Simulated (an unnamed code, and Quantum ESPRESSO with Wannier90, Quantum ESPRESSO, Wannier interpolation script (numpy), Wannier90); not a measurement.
## VAu4: Hall conductivities by two programs

Aim: run one cell of VAu4 through two programs and see how far the Hall conductivities agree.

Program: unnamed code, and Quantum ESPRESSO with Wannier90. Level of theory: PBE, plane waves, spinors with spin–orbit coupling; Wannier interpolation. Results are calculated unless marked as measured.

This is a report of a sequence of runs, with most program output left out.

### Step 1. Starting point

It takes space group I4/m (No. 87, tetragonal). The conventional cell has a = 6.491 Å, b = 6.491 Å, c = 4.030 Å, α = 90.00°, β = 90.00°, γ = 90.00°. Nearest to V lie 12 Au at 2.86 to 2.90 Å. Au has 9 Au at 2.83 to 2.98 Å and 3 V at 2.86 to 2.90 Å nearest. Farther neighbours are not listed.

The cell is taken from the Materials Project. The cell comes from a database of computed structures and need not be a phase that has been made.

### Step 2. The state with spin–orbit coupling, the unnamed code

Without spin–orbit coupling the anomalous Hall conductivity of a collinear magnet vanishes, so the run uses two-component states. It also sets the energy scale for the windows of the Wannier step. With the coupling on, the direction of the moments lowers the symmetry and decides which components may be finite. A path through the zone is solved too, as a test for the model.

Starting order: parallel moments, majority spin along (1.00, 0.00, 0.00).

File input.yaml:

```yaml
crystal:
  lattice:
    - [-3.2455251747, 3.2455251747, 2.01502802]
    - [3.2455251747, -3.2455251747, 2.01502802]
    - [3.2455251747, 3.2455251747, -2.01502802]
  atoms:
    - { symbol: V, position: [0.0, 0.0, 0.0], spin: 1.5, spin_axis: [1.0, 0.0, 0.0] }
    - { symbol: Au, position: [0.60341642, 0.20474355, 0.80815997] }
    - { symbol: Au, position: [0.39658358, 0.79525645, 0.19184003] }
    - { symbol: Au, position: [0.20474355, 0.39658358, 0.60132713] }
    - { symbol: Au, position: [0.79525645, 0.60341642, 0.39867287] }
kpoints:
  mp_grid: { grid: [6, 6, 6] }
  band_path:
    path:
      - [0.0, 0.0, 0.0]
      - [-0.5, 0.5, 0.0]
      - [-0.5, 0.5, 0.5]
      - [0.0, 0.0, 0.0]
      - [-0.3463678619, -0.3463678619, 0.3463678619]
      - [-0.6536321381, 0.3463678619, 0.6536321381]
    npoints: 15
scf:
  occupations: { method: fermi_dirac, width: 0.05 }
  n_extra_bands: 43
  max_iter: 120
hamiltonian:
  xc: pbe
  pseudopotentials: { kind: nc_fr }
magnetization:
  noncollinear: true
  spin_orbit: true
basis:
  ecutwfc: 910.0
output:
  write_bands: true
  eigenvalues: true
checkpoint:
  write: ck
```

Launch:

```
$ dft run input.yaml --threads 8 --pin off --max-ram 16384MiB --backend cpu --events-out ev --progress --plain --runs-dir out
```

It took 4.8 min on 8 threads of Intel Xeon at 2.70GHz, shared host; peak memory 5 GiB; 36 min of CPU time.

Read from the output:

```
Fermi energy  : 19.49 eV
magnetization : 1.965 μB
```

The run ends ferromagnetic, in the typed pattern.

The cutoff lies under the one recommended for these potentials, to save time; total energies need not be converged at it.

### Step 3. Overlaps and projections

The dense sums are done on a tight-binding model made from this coarse mesh. The frozen window covers the Fermi energy, where the model has to be best; the outer window reaches high to give the trial orbitals states to project on.

Trial orbitals: V 4s, V 4p, V 3d, Au 6s, Au 6p and Au 5d (90 spinor functions). The windows are counted from the Fermi energy of the run before: outer to 37.7 eV above it, frozen to 3.0 eV.

input.yaml, the sections that differ from step 2:

```yaml
kpoints:
  mp_grid: { grid: [6, 6, 6] }
checkpoint:
  read: ck
  post_process_only: true
output:
  wannier:
    kmesh: [4, 4, 4]
    projections:
      - { species: V, l: s, shell: 4 }
      - { species: V, l: p, shell: 4 }
      - { species: V, l: d, shell: 3 }
      - { species: Au, l: s, shell: 6 }
      - { species: Au, l: p, shell: 6 }
      - { species: Au, l: d, shell: 5 }
    seedname: w
    disentanglement:
      window: [9.74, 57.15]
      frozen_window: [9.74, 22.49]
      conv_tol: 1.0e-07
      mix: 1.0
    minimise: true
    conv_tol: 1.0e-05
    max_iter: 1500
    write_tb: true
    ahc: { kmesh: [12, 12, 12], sigma_tolerance_s_per_cm: 50.0 }
# crystal, scf, hamiltonian, magnetization, basis: as in step 2
```

Wall time 11 min (8 threads); peak memory 7.9 GiB; 82 min of CPU time.

This step gave:

* gauge-invariant spread: 70.62 Å²
* total spread: 88.71 Å²
* line searches of the spread: 111
* subspace iterations: 124
* mean miss of frozen states between mesh points: 0.002926 eV

The run warns that some states missed the solver's threshold; the test on the path below shows whether that reached the model.

### Step 4. Berry-phase sums

The Berry curvature peaks sharply where spin–orbit coupling splits states near the Fermi energy, so the sum is repeated on finer meshes, and a temperature smooths the occupation step.

A script picks the subspace from the projections, lowers the spread by a short descent, and takes spin and orbital operators from the orthonormalised projections. Pairs of states closer than 0.02 eV are damped in the spin and orbital sums (the key broadening serves the optics alone). Meshes are rounded to multiples of the Wannier mesh, and the results are averaged over the point group, which imposes its zeros and equalities. The tops of the windows are set anew from the energies on the Wannier mesh. Vectors are given as (σ_yz, σ_zx, σ_xy). The axis is that of the majority spin, which the programs print as a positive magnetization (up less down electrons); the magnetic moment of electrons points against their spin, so papers that count along it give the other sign.

File berry.in:

```
seed = w
model = projections
fermi_energy = 19.49424
temperature = 300
threads = 8
electrons = 49
moments = 1.697 -0.001 0.000  0.001 -0.000 0.000  0.001 -0.000 0.000  0.001 0.000 -0.000  0.001 0.000 -0.000
meshes = 12 12 12  24 24 24  32 32 32
reduce_mesh = true
outer_window = 9.74 57.07
frozen_window = 9.74 22.49
subspace_iterations = 15
spread_steps = 150
start = atomic
broadening = 0.1
plane = -0.5 -0.5 -0.0  1 0 0  0 1 0
plane_points = 61
node_window = 0.2
node_mesh = 10
tight_binding_limit = true
bands_file = bands.tsv
path = 0 0 0  -0.5 0.5 0  -0.5 0.5 0.5  0 0 0  -0.34636786 -0.34636786 0.34636786  -0.65363214 0.34636786 0.65363214
check_window = 1.5
```

Launch:

```
$ python berry.py berry.in
```

The job ended after 11 min (8 threads; peak memory 2.5 GiB; 27 min of CPU time).

The model follows the run's bands within 1.5 eV of the Fermi energy to 5.8 meV r.m.s. and 42 meV at worst, inside the 50 and 400 meV that were set as limits.

On the meshes from coarse to fine the Hall conductivity along the spin axis at 300 K reads -716, -692 and -767 S/cm. The last step changes it by about 10 %.

On the meshes from coarse to fine the spin Hall component x:yz at 300 K reads 649, 629 and 650 (hbar/e) S/cm. The last step changes it by about 3 %.

T = 300 K, mesh [32, 32, 32]. Table of anomalous Hall conductivity by shift of the Fermi energy, zero at the neutral filling:

```
shift of the Fermi energy (eV)  yz (S/cm)  zx (S/cm)
                         -1.50        445        117
                         -1.35        376       -1.5
                         -1.20        243       62.1
                         -1.05        136       88.3
                         -0.95        159       25.9
                         -0.80        273       -148
                         -0.65        156        351
                         -0.50       -267        383
                         -0.35       -455      -42.4
                         -0.20       -288       -197
                         -0.05       -700       -213
                          0.00       -767       -196
                          0.05      -1095       -220
                          0.20       -689       -120
                          0.35       -397       31.4
                          0.50       -267        301
                          0.65       39.9       68.9
                          0.80        152       17.2
                          0.95        463       -183
                          1.05        359       -122
                          1.20        322       -252
                          1.35        645       -492
                          1.50        146      -75.5
```

T = 300 K, mesh [32, 32, 32]. Table of spin Hall conductivity, x:yz by shift of the Fermi energy, zero at the neutral filling:

```
shift of the Fermi energy (eV)  spin Hall conductivity, x:yz ((hbar/e) S/cm)
                         -1.50                                           579
                         -1.40                                           534
                         -1.30                                           485
                         -1.20                                           464
                         -1.10                                           463
                         -1.00                                           446
                         -0.90                                           375
                         -0.80                                           305
                         -0.65                                           247
                         -0.55                                           252
                         -0.45                                           251
                         -0.35                                           332
                         -0.25                                           488
                         -0.15                                           528
                         -0.05                                           614
                          0.00                                           650
                          0.05                                           754
                          0.15                                           664
                          0.25                                           249
                          0.35                                           233
                          0.45                                           319
                          0.55                                           259
                          0.65                                           182
                          0.80                                           148
                          0.90                                           124
                          1.00                                           181
                          1.10                                           188
                          1.20                                           271
                          1.30                                           343
                          1.40                                           445
                          1.50                                           429
```

### Step 5. Self-consistent run, Quantum ESPRESSO

The second program starts from the same cell and the same pattern of moments (typed as fractions of the valence charge, somewhat larger).

Starting order: parallel moments, majority spin along (1.00, 0.00, 0.00).

File scf.in:

```
&control
  calculation = 'scf', prefix = 'w', outdir = './tmp', pseudo_dir = './pseudo'
/
&system
  ibrav = 0, nat = 5, ntyp = 2
  ecutwfc = 71
  occupations = 'smearing', smearing = 'fd', degauss = 0.003675
  nbnd = 133
  noncolin = .true., lspinorb = .true.
  starting_magnetization(1) = 0.173, angle1(1) = 90.0000, angle2(1) = 0.0000
/
&electrons
  conv_thr = 1e-09, mixing_beta = 0.4, mixing_mode = 'plain', electron_maxstep = 100
/
CELL_PARAMETERS angstrom
 -3.24552517 3.24552517 2.01502802
 3.24552517 -3.24552517 2.01502802
 3.24552517 3.24552517 -2.01502802
ATOMIC_SPECIES
 V 1.0 V.upf
 Au 1.0 Au.upf
ATOMIC_POSITIONS crystal
 V 0.00000000 0.00000000 0.00000000
 Au 0.60341642 0.20474355 0.80815997
 Au 0.39658358 0.79525645 0.19184003
 Au 0.20474355 0.39658358 0.60132713
 Au 0.79525645 0.60341642 0.39867287
K_POINTS automatic
 6 6 6 0 0 0
```

Launch:

```
$ OMP_NUM_THREADS=1 mpirun -n 8 pw.x -nk 8 -in scf.in > scf.out
```

Numbers from this step:

```yaml
fermi_energy: 19.49 eV
magnetization: 1.97, 0, 0 μB
absolute_magnetization: 2.27 μB
```

The run ends ferromagnetic, in the typed pattern.

### Step 6. Non-self-consistent run

This interface needs every point of a uniform mesh, without symmetry, and many empty states for the outer window.

File nscf.in:

```
&control
  calculation = 'nscf', prefix = 'w', outdir = './tmp', pseudo_dir = './pseudo', verbosity = 'low'
/
&system
  ibrav = 0, nat = 5, ntyp = 2
  ecutwfc = 71
  occupations = 'smearing', smearing = 'fd', degauss = 0.003675
  nbnd = 222
  noncolin = .true., lspinorb = .true.
  starting_magnetization(1) = 0.173, angle1(1) = 90.0000, angle2(1) = 0.0000
  nosym = .true., noinv = .true.
/
&electrons
  conv_thr = 1e-09, mixing_beta = 0.4, mixing_mode = 'plain', electron_maxstep = 100, diago_full_acc = .true.
/
CELL_PARAMETERS angstrom
 -3.24552517 3.24552517 2.01502802
 3.24552517 -3.24552517 2.01502802
 3.24552517 3.24552517 -2.01502802
ATOMIC_SPECIES
 V 1.0 V.upf
 Au 1.0 Au.upf
ATOMIC_POSITIONS crystal
 V 0.00000000 0.00000000 0.00000000
 Au 0.60341642 0.20474355 0.80815997
 Au 0.39658358 0.79525645 0.19184003
 Au 0.20474355 0.39658358 0.60132713
 Au 0.79525645 0.60341642 0.39867287
K_POINTS crystal
64
 0.0000000000 0.0000000000 0.0000000000 0.01562500
 0.0000000000 0.0000000000 0.2500000000 0.01562500
 0.0000000000 0.0000000000 0.5000000000 0.01562500
 ... (the rest of the uniform mesh)
```

Launch:

```
$ OMP_NUM_THREADS=1 mpirun -n 8 pw.x -nk 8 -in nscf.in > nscf.out
```

### Step 7. The interface to Wannier90

Overlaps between neighbouring points give spreads and the position operator; the spin matrices serve the spin current.

File pw2wan.in:

```
&inputpp
  outdir = './tmp', prefix = 'w', seedname = 'w'
  write_mmn = .true., write_amn = .true., write_spn = .true., spn_formatted = .true.
/
```

Launch:

```
$ OMP_NUM_THREADS=1 mpirun -n 8 pw2wannier90.x -in pw2wan.in > pw2wannier90.out
```

### Step 8. Wannier90

The subspace is chosen for smoothness across the zone with the frozen states kept; with no localisation steps the functions are the projections of the trial orbitals on that subspace.

File w.win:

```
num_wann = 90
num_bands = 182
exclude_bands = 1-40
dis_win_max = 58.73
dis_froz_max = 22.49
dis_num_iter = 40
dis_conv_tol = 1e-7
dis_mix_ratio = 0.8
num_iter = 0
conv_tol = 1e-6
conv_window = 4
num_print_cycles = 50
guiding_centres = true
spinors = true
spn_formatted = true
write_u_matrices = true
begin projections
f=0.000000,0.000000,0.000000:s;p;d
f=0.603416,0.204744,0.808160:s;p;d
f=0.396584,0.795256,0.191840:s;p;d
f=0.204744,0.396584,0.601327:s;p;d
f=0.795256,0.603416,0.398673:s;p;d
end projections
begin unit_cell_cart
ang
 -3.24552517 3.24552517 2.01502802
 3.24552517 -3.24552517 2.01502802
 3.24552517 3.24552517 -2.01502802
end unit_cell_cart
begin atoms_frac
V 0.00000000 0.00000000 0.00000000
Au 0.60341642 0.20474355 0.80815997
Au 0.39658358 0.79525645 0.19184003
Au 0.20474355 0.39658358 0.60132713
Au 0.79525645 0.60341642 0.39867287
end atoms_frac
mp_grid = 4 4 4
begin kpoints
 0.0000000000 0.0000000000 0.0000000000
 0.0000000000 0.0000000000 0.2500000000
 0.0000000000 0.0000000000 0.5000000000
 ... (the rest of the uniform mesh)
end kpoints
```

Launch:

```
$ OMP_NUM_THREADS=1 mpirun -n 8 wannier90.x w > wannier90.out
```

Wannier90's subspace iteration was stopped at its cap, which is common practice; the check of the interpolation is the first test of the model.

Numbers from this step:

| Item | Value |
| --- | --- |
| gauge-invariant spread | 68.30 Å² |
| diagonal spread | 7.28e-4 Å² |
| off-diagonal spread | 49.95 Å² |
| total spread | 118.3 Å² |

Interpolated by postw90 (geninterp) along a path through the zone, the model misses the run's bands near the Fermi energy by 5.9 meV r.m.s. (43 meV at most).

(Continued in part 2 of 2.)

[Logs and program files are shortened in this print: banners, set-up blocks, solver, clock and traceback lines can be left out without a mark of their own.]

[Logs are printed without paths, hosts, clocks, repeated set-up lines and the standing remarks that a program may print on its own settings, such as how far it seeks lower states.]

[Hosts, paths, dates, database ids (printed as entryN), source tags and the programs' standing remarks are cut or masked in the printed files.]

[Where a cell is said to come from a database of computed structures, the database is the Materials Project.]

[Lattice constants of own cells that a recipe calls measured were typed without a cited source.]

[This study's Quantum ESPRESSO runs used version 7.5.]
